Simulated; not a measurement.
**Polarisability and absorbance of two-dimensional SiF4 (model structure)**

Aim: how much light one layer of SiF4 (model structure) absorbs, and at which energies. The cell was made here by substitution or stacking, whether or not such a phase is known.

Main program and level: unnamed code; DFT, PBE, plane-wave PAW, default files, scalar-relativistic, independent-particle optical response without local fields.

Report form: the programs' logs are mostly left out.

### Step 1. The structure

The cell holds 5 atoms: 1 Si and 4 F. Its edges and angles: a = 3.772 Å, b = 5.334 Å, c = 30.801 Å, α = 90.0°, β = 90.0°, γ = 45.0°. All Sn replaced by Si in a single layer of SnF4. Vacuum lies along c. The height across the vacuum is the one that the program set for its solve, not the one typed.

### Step 2. Relaxation

The structure was built or cut out here, so it is relaxed before any spectrum is computed.

This step: DFT, PBE, plane-wave PAW, default files, scalar-relativistic, relaxation.

Contents of input.yaml:

```yaml
crystal:
  lattice:
    - [3.77190736, 0.0, 0.0]
    - [3.77190736, 3.77190736, 0.0]
    - [0.0, 0.0, 19.75882]
  atoms:
    - { symbol: Si, position: [0.0, 0.0, 0.5] }
    - { symbol: F, position: [0.5, 0.5, 0.5] }
    - { symbol: F, position: [0.5, 0.0, 0.5] }
    - { symbol: F, position: [0.0, 0.0, 0.58858629] }
    - { symbol: F, position: [0.0, 0.0, 0.41141371] }
  periodic: [true, true, false]
kpoints:
  mp_grid: { grid: [10, 10, 1] }
scf:
  occupations: { method: fermi_dirac, width: 0.05 }
hamiltonian:
  xc: pbe
  pseudopotentials: { kind: paw }
output:
  forces: true
  stress: true
relax:
  f_tol: 0.02
  max_steps: 50
  cell: {}
```

Command:

```sh
$ dft run input.yaml --threads 4 --pin off --max-ram 8192MiB --backend cpu --events-out ev --progress --plain --runs-dir out
```

Elapsed: 13 s, on 4 threads of Intel Xeon 6975P-C (Granite Rapids), shared host; peak memory 0.82 GiB.

With the open boundary the program solves in a cell lengthened to 30.8 Å along the normal; volumes below are of that cell.

Step by step:

```
step  energy less that of the first step (eV)  largest force component (eV/Å)  volume (Å³)
   1                                   0.0000                          3.7779       438.22
   2                                  -0.5857                          2.5304       424.51
   3                                  -0.8888                          0.6176       412.68
   4                                  -0.9209                          0.2301       403.29
   5                                  -0.9231                          0.0052       402.46
  6*                                  -0.9096                          0.0088       402.46
   7                                  -0.9117                          0.0011       400.50
  8*                                  -0.9103                          0.0014       400.50
```

Relaxation steps marked * repeat the geometry before them on a plane-wave basis chosen anew for their cell, so energy and pressure can jump there.

Forces are held to the 16 operations that the run works with; a distortion that breaks them can't arise in this run.

```
cell as run  before  after  change
      a (Å)   3.772  3.606  -4.4 %
      b (Å)   5.334  5.100  -4.4 %
```

The atoms that moved most (Å, along periodic axes as changes of fractional coordinates times the final cell, across vacuum about the mean position):

```
atom     dx     dy      dz  length
  F4  0.000  0.000  -0.156   0.156
  F5  0.000  0.000   0.156   0.156
```

The relaxation ends with a largest force component of 0.0014 eV/Å.

### Step 3. Ground state and bands

The self-consistent density comes first; it also tells whether there is a gap, which decides the occupations and the need for a Drude term.

This step: DFT, PBE, plane-wave PAW, default files, scalar-relativistic, ground state.

The cell differs from the one that the last finished run ended in (c 30.801 → 18.190 Å).

Contents of input.yaml:

```yaml
crystal:
  lattice:
    - [3.6059301811, 0.0, 0.0]
    - [3.6059301811, 3.6059301811, 0.0]
    - [0.0, 0.0, 18.19]
  atoms:
    - { symbol: Si, position: [0.0, 0.0, 0.5] }
    - { symbol: F, position: [0.5, 0.5, 0.5] }
    - { symbol: F, position: [0.5, 0.0, 0.5] }
    - { symbol: F, position: [0.0, 0.0, 0.5876694893] }
    - { symbol: F, position: [0.0, 0.0, 0.4123305107] }
kpoints:
  mp_grid: { grid: [10, 10, 1] }
  band_path:
    path: [[0.5, 0.0, 0.0], [0.0, 0.0, 0.0], [0.5, 0.5, 0.0], [0.5, 0.0, 0.0]]
    npoints: 20
scf:
  occupations: { method: fermi_dirac, width: 0.05 }
  n_extra_bands: 9
hamiltonian:
  xc: pbe
  pseudopotentials: { kind: paw }
output:
  forces: true
  stress: true
  populations: true
  write_bands: true
```

It took 2 s on 4 threads; peak memory 0.64 GiB.

Read-outs, printed or worked out from the files:

```
free energy                  : -3872.8442 eV
Fermi energy                 : -4.461 eV
gap by band count            : 6.788 eV
electrons                    : 32
symmetry operations          : 16
gap on the k-mesh            : 6.788 eV
gap on the path              : 6.788 eV
least direct gap on the path : 7.113 eV
```

There is a gap, 6.79 eV on the path, so no carriers' term is needed.

Electronic bands along the path, in eV, zero at the Fermi level; v1 is the highest filled band, c1 the lowest empty one:

```
  point     v4     v3     v2     v1    c1    c2    c3    c4
      M  -4.62  -4.62  -3.48  -3.48  7.42  7.42  8.95  9.93
halfway  -4.19  -4.08  -3.80  -3.79  5.09  7.88  7.94  8.86
      Γ  -4.44  -4.44  -3.80  -3.80  3.31  6.55  6.63  7.44
halfway  -4.42  -4.12  -3.81  -3.80  4.35  7.23  7.31  8.16
      X  -4.41  -4.40  -3.79  -3.50  6.09  8.03  9.00  9.08
halfway  -4.43  -4.15  -3.79  -3.49  6.59  7.78  9.30  9.47
      M  -4.62  -4.62  -3.48  -3.48  7.42  7.42  8.95  9.93
```

### Step 4. Spectrum

The spectrum is a sum over vertical transitions between filled and empty bands at the fixed density, so many empty bands are needed.

This step: DFT, PBE, plane-wave PAW, default files, scalar-relativistic, independent-particle optical response without local fields.

input.yaml, the sections that differ from step 3:

```yaml
kpoints:
  mp_grid: { grid: [10, 10, 1] }
scf:
  occupations: { method: fixed }
output:
  optics:
    e_range: [0, 10]
    de: 0.05
    sigma: 0.1
    nscf_kmesh: { grid: [14, 14, 1] }
    bands: { spectra_wanted_up_to: 10 }
# crystal, hamiltonian: as in step 3
```

Wall time 7.4 s (4 threads); peak memory 0.84 GiB.

Numbers from this step:

- static polarisability along x: 0.3978 Å
- onset (0.5 % absorbance, or the direct gap if higher): 7.113 eV
- strongest absorbance peak: 9.875 eV
- peak absorbance: 2.257 %
- least direct gap on the mesh: 7.113 eV
- bands summed: 27
- spectra valid up to: 14.50 eV
- program's estimate of the k-sum error in Im epsilon: 0.14 %
- electrons in the f-sum: 5.342

Table of absorbance of the free sheet, E ∥ x or y by photon energy; read off at these points:

```
photon energy (eV)  absorbance of the free sheet, E ∥ x or y (%)
              6.50                                             0
              7.00                                        0.0561
              7.30                                         0.990
              7.50                                         0.950
              8.00                                         0.862
              8.50                                         0.797
              9.00                                          1.76
              9.50                                          1.85
              9.90                                          2.24
             10.00                                          2.00
```

Im polarisability per area, E ∥ x or y against photon energy; read off at these points:

```
photon energy (eV)  Im polarisability per area, E ∥ x or y (Å)
             6.750                                           0
             7.000                                      0.0126
             7.250                                       0.214
             7.300                                       0.215
             7.500                                       0.201
             7.750                                       0.185
             8.000                                       0.171
             8.250                                       0.158
             8.500                                       0.148
             8.750                                       0.151
             9.000                                       0.312
             9.250                                       0.310
             9.500                                       0.311
             9.750                                       0.338
             9.850                                       0.366
            10.000                                       0.321
```

Re polarisability per area, E ∥ x or y against photon energy:

photon energy (eV), Re polarisability per area, E ∥ x or y (Å) and a bar from the least value:
```
     0.00      0.398 
     0.25      0.398 
     0.50      0.398 
     0.75      0.399 
     1.00      0.400 
     1.25      0.401 
     1.50      0.402 
     1.75      0.404 #
     2.00      0.406 #
     2.25      0.408 #
     2.50      0.410 #
     2.75      0.413 ##
     3.00      0.416 ##
     3.25      0.420 ##
     3.50      0.424 ###
     3.75      0.428 ###
     4.00      0.433 ####
     4.25      0.438 ####
     4.50      0.444 #####
     4.75      0.451 ######
     5.00      0.459 ######
     5.25      0.468 #######
     5.50      0.478 #########
     5.75      0.490 ##########
     6.00      0.505 ###########
     6.25      0.523 #############
     6.50      0.548 ################
     6.75      0.585 ####################
     7.00      0.681 ##############################
     7.25      0.653 ###########################
     7.50      0.568 ##################
     7.75      0.541 ###############
     8.00      0.534 ##############
     8.25      0.541 ###############
     8.50      0.565 ##################
     8.75      0.642 ##########################
     9.00      0.621 ########################
     9.25      0.554 #################
     9.50      0.532 ##############
     9.75      0.520 #############
    10.00      0.417 ##
```

The absorbance of the free sheet, E ∥ x or y has its highest peak at 9.9 eV. 

### Step 5. Static response with local fields

Perturbation theory gives the static response with local fields and the functional's kernel, and it needs no empty bands.

This step: DFT, PBE, plane-wave PAW, default files, scalar-relativistic, static field response by perturbation theory with local fields.

input.yaml, the sections that differ from step 4:

```yaml
crystal:
  lattice:
    - [3.6059301811, 0.0, 0.0]
    - [3.6059301811, 3.6059301811, 0.0]
    - [0.0, 0.0, 18.19]
  atoms:
    - { symbol: Si, position: [0.0, 0.0, 0.5] }
    - { symbol: F, position: [0.5, 0.5, 0.5] }
    - { symbol: F, position: [0.5, 0.0, 0.5] }
    - { symbol: F, position: [0.0, 0.0, 0.5876694893] }
    - { symbol: F, position: [0.0, 0.0, 0.4123305107] }
  periodic: [true, true, false]
dielectric: {}
# kpoints, scf, hamiltonian: as in step 4
# output: removed
```

Wall time 17 s (4 threads); peak memory 1.6 GiB; 64 s of CPU time.

Read-outs, printed or worked out from the files:

| Quantity | Value |
| --- | --- |
| static polarisability along x | 0.3781 Å |

Polarisability per area with local fields (Å):

```
0.3781 0.0000 0.0000
0.0000 0.3781 0.0000
0.0000 0.0000 0.1850
```

Diagonal elements. Born, by row:

```
atom  Z*xx (e)  Z*yy (e)  Z*zz (e)
 Si1     4.193     4.193     1.559
  F2    -0.574    -2.241    -0.266
  F3    -2.241    -0.574    -0.266
  F4    -0.689    -0.689    -0.514
  F5    -0.689    -0.689    -0.514
```

The principal values of the polarisability per area with local fields are 0.1850, 0.3781 and 0.3781 Å.

### Step 6. Outcome

* gap on the path: 6.79 eV
* least direct gap on the path: 7.11 eV
* static polarisability along x: 0.398 Å
* onset (0.5 % absorbance, or the direct gap if higher): 7.11 eV
* strongest absorbance peak: 9.88 eV
* peak absorbance: 2.26 %
* static polarisability along x (static response with local fields): 0.378 Å

In words: At this level (PBE, independent particles) the SiF4 sheet has a static in-plane polarisability of 0.40 Å (0.38 Å with local fields) and absorbs 0.0 % of green light at normal incidence. The gap is indirect (6.79 eV), so absorption without phonons can begin only at the direct gap of 7.11 eV. In the base run the highest peak of the absorbance is 2.3 % of normally incident light, at 9.88 eV (E ∥ x, up to 10 eV). With local fields and the functional's kernel the static response is 0.378 against 0.398 for independent particles (-5 %). In the base spectrum excitons and phonon-assisted transitions are missing, and so are local fields; PBE gaps are as a rule too small, which pulls the onset down and the polarisability up. In the base run ε includes the program's bounded estimate of what the bands above those summed add. In the base run the cell is 18.2 Å high, and the in-plane polarisability is (ε − 1) times that height over 4π; a run in another cell uses its own height.

[Logs are printed without paths, hosts, clocks, repeated set-up lines and the standing remarks that a program may print on its own settings, such as how far it seeks lower states.]

[Hosts, paths, dates, database ids (printed as entryN), source tags and the programs' standing remarks are cut or masked in the printed files.]
